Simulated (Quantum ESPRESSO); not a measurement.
**Collinear magnetic orders of CaMn2P2 with Quantum ESPRESSO**

Does CaMn2P2 prefer parallel or opposed moments, or none?

Calculated with Quantum ESPRESSO 7.5; PBE; plane waves with GBRV 1.5 PBE potentials, no spin-orbit coupling.

## Step 1: Starting point

Symmetry: P-3m1, No. 164, trigonal system. Conventional cell: a = 3.795 Å, b = 3.795 Å, c = 6.782 Å, α = 90.00°, β = 90.00°, γ = 120.00°. Nearest to Ca lie 6 P at 2.91 Å. Nearest to Mn lie 4 P at 2.27 to 2.30 Å. Nearest to P lie 4 Mn at 2.27 to 2.30 Å and 3 Ca at 2.91 Å. Farther neighbours are not listed.

The cell comes from Materials Project 2023-11-01, a database of computed structures, and need not be the stable phase.

## Step 2: Run 1 (ferro ++)

The signs are those of the starting moments on the seeded atoms, the atoms that are given a moment.

Contents of pw.in:

```
&CONTROL
  calculation = 'scf'
  prefix = 'pwscf'
  outdir = './tmp'
  pseudo_dir = './pseudo'
  disk_io = 'nowf'
  tprnfor = .true.
  tstress = .true.
/
&SYSTEM
  ibrav = 0
  celldm(1) = 8
  nat = 5
  ntyp = 3
  ecutwfc = 40
  ecutrho = 280
  nbnd = 38
  occupations = 'smearing'
  smearing = 'gaussian'
  degauss = 0.01984463
  nspin = 2
  starting_magnetization(1) = 0
  starting_magnetization(2) = 0.2333
  starting_magnetization(3) = 0
/
&ELECTRONS
  conv_thr = 1d-08
  electron_maxstep = 150
  mixing_beta = 0.3
/
ATOMIC_SPECIES
Ca     40.0780 ca_pbe_v1.uspp.F.UPF
Mn     54.9380 mn_pbe_v1.5.uspp.F.UPF
P      30.9738 p_pbe_v1.5.uspp.F.UPF
CELL_PARAMETERS alat
   0.8963336499612    0.0000000000000    0.0000000000000
  -0.4481668249806    0.7762477111383    0.0000000000000
   0.0000000000000    0.0000000000000    1.6019548509155
ATOMIC_POSITIONS crystal
Ca      0.0000000000    0.0000000000    0.0000000000
Mn      0.3333333300    0.6666666700    0.6166500000
Mn      0.6666666700    0.3333333300    0.3833500000
P       0.6666666700    0.3333333300    0.7180050000
P       0.3333333300    0.6666666700    0.2819950000
K_POINTS automatic
8 8 4 0 0 0
```

Started as:

```sh
$ OMP_NUM_THREADS=1 mpirun -n 2 pw.x -nk 2 -in pw.in > pw.out
```

Log:

```text
Program PWSCF v.7.5 starts

     Message from routine setup:
     using ibrav=0 with symmetry is DISCOURAGED, use correct ibrav instead

     K-points division:     npool     =       2
     Subspace diagonalization in iterative solution of the eigenvalue problem:

     G-vector sticks info
     --------------------
     sticks:   dense  smooth     PW     G-vecs:    dense   smooth      PW
     Sum        1003     571    163                44991    19485    3191

     Using Slab Decomposition

     bravais-lattice index     =            0
     lattice parameter (alat)  =       8.0000  a.u.
     unit-cell volume          =     570.6769 (a.u.)^3
     number of atoms/cell      =            5
     number of atomic types    =            3
     number of electrons       =        50.00
     number of Kohn-Sham states=           38
     kinetic-energy cutoff     =      40.0000  Ry
     charge density cutoff     =     280.0000  Ry
     scf convergence threshold =      1.0E-08
     mixing beta               =       0.3000
     number of iterations used =            8  plain     mixing
     Exchange-correlation=  SLA  PW   PBX  PBC
                           (   1   4   3   4   0   0   0)

     celldm(1)=   8.000000  celldm(2)=   0.000000  celldm(3)=   0.000000
     celldm(4)=   0.000000  celldm(5)=   0.000000  celldm(6)=   0.000000

     crystal axes: (cart. coord. in units of alat)
               a(1) = (   0.896334   0.000000   0.000000 )
               a(2) = (  -0.448167   0.776248   0.000000 )
               a(3) = (   0.000000   0.000000   1.601955 )

     reciprocal axes: (cart. coord. in units 2 pi/alat)
               b(1) = (  1.115656  0.644124 -0.000000 )
               b(2) = (  0.000000  1.288249  0.000000 )
               b(3) = (  0.000000 -0.000000  0.624237 )

     PseudoPot. # 1 for Ca read from file:
     ca_pbe_v1.uspp.F.UPF
     Pseudo is Ultrasoft + core correction, Zval = 10.0
     Generated by new atomic code, or converted to UPF format
     Using radial grid of  845 points,  6 beta functions with:
                l(1) =   0
                l(2) =   0
                l(3) =   1
                l(4) =   1
                l(5) =   2
                l(6) =   2
     Q(r) pseudized with  8 coefficients,  rinner =    1.500   1.500   1.500
                                                       1.500   1.500

     PseudoPot. # 2 for Mn read from file:
     mn_pbe_v1.5.uspp.F.UPF
     Pseudo is Ultrasoft + core correction, Zval = 15.0
     Generated by new atomic code, or converted to UPF format
     Using radial grid of  859 points,  6 beta functions with:
                l(1) =   0
                l(2) =   0
                l(3) =   1
                l(4) =   1
                l(5) =   2
                l(6) =   2
     Q(r) pseudized with  8 coefficients,  rinner =    0.950   0.950   0.950
                                                       0.950   0.950

     PseudoPot. # 3 for P  read from file:
     p_pbe_v1.5.uspp.F.UPF
     Pseudo is Ultrasoft + core correction, Zval =  5.0
     Generated by new atomic code, or converted to UPF format
     Using radial grid of  903 points,  6 beta functions with:
                l(1) =   0
                l(2) =   0
                l(3) =   1
                l(4) =   1
                l(5) =   2
                l(6) =   2
     Q(r) pseudized with  8 coefficients,  rinner =    1.300   1.300   1.300
                                                       1.300   1.300

     atomic species   valence    mass     pseudopotential
     Ca               10.00    40.07800     Ca( 1.00)
     Mn               15.00    54.93800     Mn( 1.00)
     P                 5.00    30.97380     P ( 1.00)

     Starting magnetic structure
     atomic species   magnetization
     Ca              0.000
     Mn              0.233
     P               0.000

     12 Sym. Ops., with inversion, found

   Cartesian axes

     site n.     atom                  positions (alat units)
         1        Ca     tau(   1) = (   0.0000000   0.0000000   0.0000000  )
         2        Mn     tau(   2) = (  -0.0000000   0.5174985   0.9878455  )
         3        Mn     tau(   3) = (   0.4481668   0.2587492   0.6141094  )
         4        P      tau(   4) = (   0.4481668   0.2587492   1.1502116  )
         5        P      tau(   5) = (  -0.0000000   0.5174985   0.4517433  )

     number of k points=    35  Gaussian smearing, width (Ry)=  0.0198
                       cart. coord. in units 2pi/alat
        k(    1) = (   0.0000000   0.0000000   0.0000000), wk =   0.0039062
        k(    2) = (   0.0000000   0.0000000   0.1560593), wk =   0.0078125
        k(    3) = (   0.0000000   0.0000000  -0.3121187), wk =   0.0039062
        k(    4) = (   0.0000000   0.1610311   0.0000000), wk =   0.0234375
        k(    5) = (   0.0000000   0.1610311   0.1560593), wk =   0.0234375
        [... 30 further k-points ...]

     Dense  grid:    44991 G-vectors     FFT dimensions: (  40,  40,  72)

     Smooth grid:    19485 G-vectors     FFT dimensions: (  30,  30,  54)

     Check: negative core charge=   -0.000031
     Generating pointlists ...
     new r_m :   0.2834 (alat units)  2.2669 (a.u.) for type    1
     new r_m :   0.2211 (alat units)  1.7691 (a.u.) for type    2
     new r_m :   0.2211 (alat units)  1.7691 (a.u.) for type    3

     Initial potential from superposition of free atoms

     starting charge      48.9941, renormalised to      50.0000
     Starting wfcs are   44 randomized atomic wfcs

     Self-consistent Calculation

     iteration #  1     ecut=    40.00 Ry     beta= 0.30
     Davidson diagonalization with overlap
     ethr =  1.00E-02,  avg # of iterations =  3.7

     total energy              =    -528.19700408 Ry
     estimated scf accuracy    <       1.75021409 Ry

     total magnetization       =     4.44 Bohr mag/cell
     absolute magnetization    =     4.88 Bohr mag/cell

     iteration #  2     ecut=    40.00 Ry     beta= 0.30
     Davidson diagonalization with overlap
     ethr =  3.50E-03,  avg # of iterations =  2.5

     total energy              =    -528.36067792 Ry
     estimated scf accuracy    <       1.71325311 Ry

     total magnetization       =     4.43 Bohr mag/cell
     absolute magnetization    =     5.05 Bohr mag/cell

     iteration #  3     ecut=    40.00 Ry     beta= 0.30
     Davidson diagonalization with overlap
     ethr =  3.43E-03,  avg # of iterations =  1.1

     total energy              =    -528.60068067 Ry
     estimated scf accuracy    <       0.23928269 Ry

     total magnetization       =     4.65 Bohr mag/cell
     absolute magnetization    =     5.21 Bohr mag/cell

     [... further iterations left out ...]

     iteration # 11     ecut=    40.00 Ry     beta= 0.30
     Davidson diagonalization with overlap
     ethr =  8.71E-09,  avg # of iterations =  2.3

     total energy              =    -528.63796188 Ry
     estimated scf accuracy    <       0.00000113 Ry

     total magnetization       =     3.93 Bohr mag/cell
     absolute magnetization    =     4.46 Bohr mag/cell

     iteration # 12     ecut=    40.00 Ry     beta= 0.30
     Davidson diagonalization with overlap
     ethr =  2.25E-09,  avg # of iterations =  2.5

     total energy              =    -528.63796282 Ry
     estimated scf accuracy    <       0.00000024 Ry

     total magnetization       =     3.93 Bohr mag/cell
     absolute magnetization    =     4.46 Bohr mag/cell

     iteration # 13     ecut=    40.00 Ry     beta= 0.30
     Davidson diagonalization with overlap
     ethr =  4.78E-10,  avg # of iterations =  2.1

     total energy              =    -528.63796292 Ry
     estimated scf accuracy    <       0.00000005 Ry

     total magnetization       =     3.93 Bohr mag/cell
     absolute magnetization    =     4.46 Bohr mag/cell

     iteration # 14     ecut=    40.00 Ry     beta= 0.30
     Davidson diagonalization with overlap
     ethr =  9.15E-11,  avg # of iterations =  3.2

     Magnetic moment per site  (integrated on atomic sphere of radius R)
     atom   1 (R=0.283)  charge=  8.3554  magn= -0.0018
     atom   2 (R=0.221)  charge= 12.8534  magn=  1.8899
     atom   3 (R=0.221)  charge= 12.8534  magn=  1.8899
     atom   4 (R=0.221)  charge=  2.6929  magn= -0.0798
     atom   5 (R=0.221)  charge=  2.6929  magn= -0.0798

     End of self-consistent calculation

     [... lines left out ...]
     the Fermi energy is    11.0438 ev

!    total energy              =    -528.63796300 Ry
     estimated scf accuracy    <          4.7E-09 Ry
     smearing contrib. (-TS)   =      -0.00887208 Ry
     internal energy E=F+TS    =    -528.62909093 Ry

     The total energy is F=E-TS. E is the sum of the following terms:
     one-electron contribution =    -340.10331697 Ry
     hartree contribution      =     188.78404176 Ry
     xc contribution           =     -77.13870809 Ry
     ewald contribution        =    -300.17110763 Ry

     total magnetization       =     3.93 Bohr mag/cell
     absolute magnetization    =     4.46 Bohr mag/cell

     convergence has been achieved in  14 iterations

     Forces acting on atoms (cartesian axes, Ry/au):

     atom    1 type  1   force =     0.00000000    0.00000000    0.00000000
     atom    2 type  2   force =     0.00000000   -0.00000000   -0.00103577
     atom    3 type  2   force =    -0.00000000   -0.00000000    0.00103577
     atom    4 type  3   force =    -0.00000000   -0.00000000   -0.00104587
     atom    5 type  3   force =     0.00000000    0.00000000    0.00104587

     Total force =     0.002082     Total SCF correction =     0.000244
     SCF correction compared to forces is large: reduce conv_thr to get better values

     Computing stress (Cartesian axis) and pressure

          total   stress  (Ry/bohr**3)                   (kbar)     P=       -2.69
  -0.00001118   0.00000000   0.00000000           -1.64        0.00        0.00
  -0.00000000  -0.00001118   0.00000000           -0.00       -1.64        0.00
   0.00000000   0.00000000  -0.00003248            0.00        0.00       -4.78

=------------------------------------------------------------------------------=
   JOB DONE.
=------------------------------------------------------------------------------=
```

It took 2.5 min on 2 MPI ranks of AMD EPYC 7571, shared host; peak memory 0.41 GiB; 4.9 min of CPU time.

Spin moment in the atom's sphere by atom:

```tsv
atom	spin moment in the atom's sphere (μB)
Ca1	0.00
Mn2	1.89
Mn3	1.89
P4	-0.08
P5	-0.08
```

Read from the output:

| Property | Result |
| --- | --- |
| smearing term TS | 0.1207 eV |
| pressure | -0.2689 GPa |
| magnetization | 3.925 μB |
| absolute magnetization | 4.455 μB |
| final state | ferromagnetic |

[end of part 1 of 2]

[Logs and program files are shortened in this print: banners, set-up blocks, solver, clock and traceback lines can be left out without a mark of their own.]

[Logs are printed without paths, hosts, clocks, repeated set-up lines and the standing remarks that a program may print on its own settings, such as how far it seeks lower states.]

[Hosts, paths, dates, database ids (printed as entryN), source tags and the programs' standing remarks are cut or masked in the printed files.]

[Where a cell is said to come from a database of computed structures, the database is the Materials Project.]
